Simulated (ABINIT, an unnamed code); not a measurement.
An input for ABINIT 10.8.3 (KIO3 (R3)):

```
acell 3*1.0 Angstrom
rprim 
  3.155098949409 1.821597227778 2.678999402088
  -3.155098949409 1.821597227778 2.678999402088
  0.000000000000 -3.643194455506 2.678999402123
ntypat 3
znucl 19 53 8
natom 5
typat 1 2 3 3 3
xred 
  0.505789000000 0.505789000000 0.505789000000
  0.004742000000 0.004742000000 0.004742000000
  0.599984000000 0.035378000000 0.057337000000
  0.035378000000 0.057337000000 0.599984000000
  0.057337000000 0.599984000000 0.035378000000
pp_dirpath "pseudos"
pseudos "K.upf, I.upf, O.upf"
ecut 36
ngkpt 4 4 4
nshiftk 1
shiftk 0.11 0.21 0.31
kptopt 3
chksymbreak 0
iscf -2
irdden 1
istwfk *1
nband 34
nbdbuf 4
tolwfr 1e-09
nstep 60
prtvol 0
indata_prefix "in"
outdata_prefix "out"
tmpdata_prefix "tmp"
```

```sh
OMP_NUM_THREADS=1 mpirun -n 4 abinit run.abi > log
```

Question: How long will it take on 4 MPI ranks of Intel Xeon Platinum 8259CL at 2.50GHz (Skylake/Cascade Lake), shared host, and how much memory?

It took 2.1 min; on shared hardware allow 64 s to 4.3 min. Peak host memory was 0.52 GiB.

[Paths, hosts, dates, memory and timing lines, banners, echoed tables and standing remarks are left out of the program output.]

[Logs are printed without paths, hosts, clocks, repeated set-up lines and the standing remarks that a program may print on its own settings, such as how far it seeks lower states.]

[Runs of the session that timed out or met a known fault of the program may be left out.]

[Hosts, paths, dates, database ids (printed as entryN), source tags and the programs' standing remarks are cut or masked in the printed files.]

[G0W0 gaps are taken among the corrected bands and points alone; a level outside them can change the order at an edge.]

[Where the unnamed code stands beside ABINIT at settings called matched, ABINIT's density can come from a denser mesh and the files from another edition; pairs whose starting gaps differed by over 0.03 eV were left out, so agreement reads better than it is.]
